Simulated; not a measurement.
# Charge state +1 of Pt_Si in Si3N4 (P6_3/m), part 2 of 2

Aim: the structure, spin and electronic states of Pt_Si in Si3N4 (P6_3/m) with charge +1. The model is a cell of 126 host atoms with 1 Si taken out and 1 Pt put in.

Plane-wave PAW DFT, PBEsol; relaxation and single points of a defect supercell at fixed charge in a uniform background.

So far: Set-up; Relaxing the atoms, PBEsol.

### Step 3. Single point on the relaxed structure

Level of this step: plane-wave PAW DFT, PBEsol; single point of a charged defect supercell on the structure relaxed with PBEsol; PAW set soft_1.

Defect states can disperse in a cell of this size, so the energy is taken again at a 2×2×2 shifted mesh, on the relaxed structure. This run also reports how far each state near the gap is spread, and the spin density at the nuclei.

The sampling is now a 2×2×2 shifted mesh.

File qp1_M3.point/input.yaml:

```yaml
crystal:
  checkpoint: "../qp1_M3.relax.run"
  host: checkpoint
total_charge: 1
basis:
  ecutwfc: 420
  xc_grid: 2
hamiltonian:
  xc: pbesol
  pseudopotentials: { kind: paw, paw: { folder: soft_1 }, xc_functional: pbe }
kpoints:
  mp_grid: { grid: [2, 2, 2], shift: [0.5, 0.5, 0.5] }
magnetization:
  spin_polarized: true
  initial_magnetization: 3
  spin_locking: { lock_magnetization: hard }
scf:
  occupations: { method: fermi_dirac, width: 0.01 }
  max_iter: 80
output:
  forces: true
  eigenvalues: true
  charged_corrections:
    epsilon: [4.29, 4.29, 4.37]
    static_epsilon: [8.29, 8.29, 8.25]
    defect_position: [0.352834, 0.473222, 0.583333]
  eigenstates: { localisation: true }
  populations: true
  efg: {}
checkpoint:
  read: "../qp1_M3.relax.run"
  write: "../qp1_M3.point.run"
  compress: false
  write_wavefunctions: false
  write_every: 100000
```

Run with:

```sh
> dft run input.yaml --threads 4 --pin off --max-ram 15073MiB --backend cpu --events-out ev --progress --plain --runs-dir out
```

Numbers of over 12 decimals in the logs are rounded to 6 here.

The program printed:

```text
[...]
crystal.checkpoint: the structure is that of <dir>, a `relax` run, at its step 14: its result, under pbesol at a charge of 1 e; 126 atoms read, 0 with a starting moment; crystal.structure_sha256 for this input is
Pt: output.efg is read without spin–orbit coupling, which moves field gradients at and beside such atoms by some per cent and up to a factor of two; PAW files take it under magnetization.noncollinear and magnetization.spin_orbit
[...]
Crystal: 126 atoms, lattice volume = 1318.628 Å³
Basis set: ecut = 420 eV, 25805 PW (Γ), exchange–correlation on 180×180×120 points (8 copies of the dense FFT grid, shifted against one another)
Bands: 422, of which v1, the nominal top of the filled ones, is band 295 counted from 1 (294 counted from 0)
Symmetry: 1 space group operations
[...]
k-points: 4 of 8 (time reversal used)
[...]
Starting moments: Σ|m| = 3 μB on 126 of 126 sites; this step starts from the density that it was given
[...]
SCF iter   9: F=-72727.859373 eV  HF=-72727.859373 eV  |F-HF|=4.51e-9  |Δ(HF+E_count)|=   3.17e-8  Δρ=5.88e-7 (↑4.69e-7 ↓5.88e-7)  dr2=1.84e-8  dr2_m=4.02e-10  M=3.000 μB ∫|m|=3.055 μB  ethr=6.93e-12  ⟨swp⟩=3.0  Hψ=7506  notcnv=0
SCF 1 converged in 9 iterations: F = -72727.859373 eV  dr2 = 1.84e-8
[...]
SCF converged after 9 iterations
Stability checked in part: among states of this total moment the steps that led to this state did not find it unstable. No probe was made; neither looks for a lower state of another moment (fixed_total_moment; see scf.lower_state_search)
Magnetization: 3.0000 μB (296.0000 up, 293.0000 down)
Absolute magnetization: 3.0560 μB (∫|ρ↑−ρ↓|, with the PAW one-centre terms)
[...]
Per-site moments (μB) at R_I (Å): [(3.3181722979689475e-5, 0.713448), (0.00222312, 0.703143), (0.000115749, 0.712294), [... 123 left out ...]
Free energy (F): -72727.859373 eV
[...]
Internal energy: -72727.859004 eV  (E = F + TS)
E sigma→0 (E₀):  -72727.859188 eV
Entropy (-TS):   -0.000368 eV (-0.003 meV/atom)
Fermi energy:    8.460161 (↑ 9.074149, ↓ 8.193799) eV
[...]
--- Forces (eV/Å), atoms counted from 1 ---
  atom   1  Si    -0.01072777    -0.00743711    -0.00446830
  atom   2  Si     0.00107935     0.01957654     0.02235594
  [... 41 atoms left out ...]
  atom  44  Pt     0.06316384    -0.00003044     0.02775618
  [... 4 atoms left out ...]
  atom  49  Si     0.01756457    -0.00733460     0.01077993
  [... 6 atoms left out ...]
  atom  56  Si    -0.02825828    -0.00472952     0.00347852
  [... 5 atoms left out ...]
  atom  62  N     -0.01774559     0.00013849     0.00017374
  [... 4 atoms left out ...]
  atom  67  N     -0.03213331    -0.00423666    -0.01070553
  [... 3 atoms left out ...]
  atom  71  N     -0.01164886    -0.00148890    -0.01994658
  [... 11 atoms left out ...]
  atom  83  N      0.00847015     0.00934988    -0.00238055
  [... 2 atoms left out ...]
  atom  86  Si     0.00640342     0.02658394    -0.03030140
  [... 26 atoms left out ...]
  atom 113  N     -0.01364763     0.02215465     0.01603808
  [... 13 atoms left out ...]
  max |Σ_I F_I| component: 6.55e-5 eV/Å
--- PAW observables at the nuclei: V_zz in 10²¹ V/m², potentials from the cell's mean, atoms counted from 1 ---
  [... 2 lines on atoms farther from the defect left out ...]
  atom   2  Si V_zz =    -1.045054   η = 0.5615   by run symmetry: allowed
            electrostatic potential = -1360.120544 V   contact ρ = 12820.595754 e/Å³   contact ρ_s (e/Å³): all electrons -0.065922, valence -0.060619
  [... 82 lines on atoms farther from the defect left out ...]
  atom  44  Pt V_zz =   +44.431832   η = 0.0593   by run symmetry: allowed
[...]
atom  49  Si V_zz =    +0.849490   η = 0.8575   by run symmetry: allowed
[...]
atom  56  Si V_zz =    -1.956687   η = 0.4711   by run symmetry: allowed
[...]
atom  62  N  V_zz =    +3.649344   η = 0.3609   by run symmetry: allowed
[...]
atom  67  N  V_zz =    +6.240466   η = 0.9575   by run symmetry: allowed
[...]
atom  71  N  V_zz =    +2.985599   η = 0.6679   by run symmetry: allowed
[...]
atom  83  N  V_zz =    -2.765484   η = 0.1176   by run symmetry: allowed
[...]
atom  86  Si V_zz =    -1.285808   η = 0.6289   by run symmetry: allowed
[...]
atom 113  N  V_zz =    +2.386699   η = 0.3810   by run symmetry: allowed
[...]
F Makov-Payne    = n/a  (the rows are of the electrons' constant alone; dft place-levels tells what screens the charge)
[...]
--- Band table (eV; the first three rows and the last of 8) ---
[...]
[... further k-points left out ...]
--- Löwdin populations: 126 sites ---
  site symbol       q [e]    m [muB]
     0     Si      2.6386    -0.0002
     1     Si      2.6636     0.0017
  [... 41 atoms left out ...]
    43     Pt     16.6988     0.8626
  [... 4 atoms left out ...]
    48     Si      2.6527    -0.0010
  [... 6 atoms left out ...]
    55     Si      2.6620     0.0013
  [... 5 atoms left out ...]
    61      N      5.7643     0.3603
  [... 4 atoms left out ...]
    66      N      5.7909     0.2065
  [... 3 atoms left out ...]
    70      N      5.8108     0.5062
  [... 11 atoms left out ...]
    82      N      5.8663     0.0143
  [... 2 atoms left out ...]
    85     Si      2.6895     0.0104
  [... 26 atoms left out ...]
   112      N      5.8005     0.3379
  [... 13 atoms left out ...]
  spilling = 0.013795 (of n_electrons = 589.000000)
```

It took 10 min on 4 threads of Arm Neoverse V1, shared host; peak memory 10 GiB; 37 min of CPU time.

Reading the cycles: dr2 is the Hartree energy of the density residual (eV), the measure of convergence; HF is the Harris–Foulkes estimate of the energy, which meets the free energy F at convergence.

Under PBEsol at a 2×2×2 shifted mesh the largest force component on this structure is 0.06 eV/Å.

States next to the filling edge at the first k-point, on the run's own zero (eigenstates.tsv). The participation number counts the atoms that a state is spread over, of 126; bands count from 0.

```csv
spin,band,energy (eV),occupation,participation,largest share on,share
down,287,7.735,1.00,23.2,N22,0.10
down,288,7.823,1.00,57.8,N67,0.04
down,289,7.853,1.00,31.0,N107,0.08
down,290,7.953,1.00,30.1,N103,0.06
down,291,8.000,1.00,62.7,N105,0.04
down,292,8.040,1.00,47.2,N19,0.06
down,293,8.247,0.01,11.0,Pt44,0.18
down,294,9.157,0.00,5.7,Pt44,0.36
down,295,9.358,0.00,5.3,Pt44,0.37
down,296,9.807,0.00,5.2,Pt44,0.39
down,297,12.848,0.00,88.5,Si59,0.03
up,290,7.845,1.00,37.7,N24,0.07
up,291,7.933,1.00,30.0,N105,0.07
up,292,7.977,1.00,67.3,N21,0.03
up,293,8.037,1.00,49.0,N63,0.05
up,294,8.560,1.00,6.7,Pt44,0.31
up,295,8.673,1.00,5.8,Pt44,0.34
up,296,9.477,0.00,5.2,Pt44,0.38
up,297,12.838,0.00,87.5,Si59,0.03
up,298,12.896,0.00,99.9,Si101,0.02
up,299,12.977,0.00,93.8,Si55,0.02
up,300,13.097,0.00,47.2,Si56,0.07
```

Under PBEsol at the first k-point of a 2×2×2 shifted mesh, the highest filled state is spin up, spread over 6 of 126 atoms, and the lowest empty one, 0.43 eV below it, is spin down, spread over 11 of 126 atoms.

Löwdin populations of the atoms near the centre, and their excess over far atoms of the same element, which can also hold differences between inequivalent host sites (the log counts sites from 0):

```csv
atom,distance from the centre (Å),electrons,excess
Pt44,0.21,16.699,-
N67,1.82,5.791,-0.109
N71,1.93,5.811,-0.089
N62,2.01,5.764,-0.136
N113,2.02,5.800,-0.100
Si2,2.92,2.664,0.026
N83,2.94,5.866,-0.034
Si86,2.96,2.689,0.052
```

The largest moments in the atoms' spheres: Pt44 0.64, N71 0.30, N62 0.23, N113 0.20, N67 0.13, N20 0.05 μB.

Contact couplings A = (2/3) μ0 ge μB gN μN ρs / (2S h), for each element's most abundant magnetic isotope:

```csv
atom,isotope,distance from the centre (Å),contact spin density (e/Å³),A (MHz)
Pt44,195Pt,0.21,-8.02,-386.2
N71,14N,1.93,0.790,12.6
N62,14N,2.01,0.222,3.5
N113,14N,2.02,0.201,3.2
Si56,29Si,3.10,-0.0670,2.9
N67,14N,1.82,0.184,2.9
Si2,29Si,2.92,-0.0659,2.9
Si89,29Si,3.22,0.0576,-2.5
Si91,29Si,3.12,0.0540,-2.4
N29,14N,4.46,0.108,1.7
```

From the caveats of place-levels on the PBEsol run of this state at a 2×2×2 shifted mesh, each cut to its opening words:

- charge +1 (3 μB): it parts from the run at its places by a charge that spreads by about 2.1 Å along one vector (1.5 Å or more is wide), by its potential at epsilon [4.29, 4.29, [...]
- charge +1 (3 μB): its moments are held at its close (magnetization.spin_locking), by a field of 0.213 eV a Bohr magneton, and its energy and levels are of the state that this [...]

### Step 4. Summary of results

```json
{"charge": "+1", "total moment": "3.00 μB, locked in the input", "energy over the lowest state of this charge, uncorrected": "0.80 eV", "energy gained in the first finished relaxation of this state as set up": "8.77 eV, from the randomly displaced start", "largest displacement from the ideal sites": "0.34 Å", "neighbours of Pt44": "N 1.91, N 1.94, N 1.96, N 2.03, N 2.78, Si 2.84 Å", "correction by place-levels, image charge and alignment (PBEsol)": "0.36 eV", "move of Pt44 off its site": "0.21 Å", "highest filled state at the first k-point": "spin up, spread over 6 of 126 atoms", "lowest empty state at the first k-point": "0.43 eV below it, spin down, spread over 11 of 126 atoms", "largest moment in an atom's sphere": "0.64 μB on Pt44", "largest contact hyperfine coupling": "-386 MHz (195Pt, Pt44)"}
```

In words: At charge +1 the cell relaxes by 8.77 eV from its start (a figure that depends in part on that start) in its first finished relaxation; after the last one (PBEsol) atoms stand up to 0.34 Å from the ideal sites; at the first k-point the highest filled state is spread over 6 of 126 atoms and the lowest empty one lies 0.43 eV below it. place-levels (PBEsol) holds charge +1 at 1 μB (lowest) and 3 μB (0.79 eV over the lowest), and puts (+1/0) at 0.31 eV above the valence top, with a gap of 4.19 eV. Another run of this charge, with another spin or start, lies 0.80 eV lower under PBEsol at a 2×2×2 shifted mesh, so this is not the ground state. The energy fell by 8.768 eV from the randomly displaced start; against the sites as typed, N113 ends farthest off, by 0.34 Å, once the mean shift is taken out. Keep in mind: the images are only 8.7 Å apart; PBEsol makes the gap too small and tends to spread out bound carriers; spin–orbit coupling, which can matter with heavy atoms, is left out.

[Logs are printed without paths, hosts, clocks, repeated set-up lines and the standing remarks that a program may print on its own settings, such as how far it seeks lower states.]

[Hosts, paths, dates, database ids (printed as entryN), source tags and the programs' standing remarks are cut or masked in the printed files.]

[A defect's name tells the site on which it was built; relaxed atoms can leave that site.]

[For some hosts the program warned that the k-mesh of the response run may be too coarse for force constants and the static dielectric constant; such warnings are not shown here.]
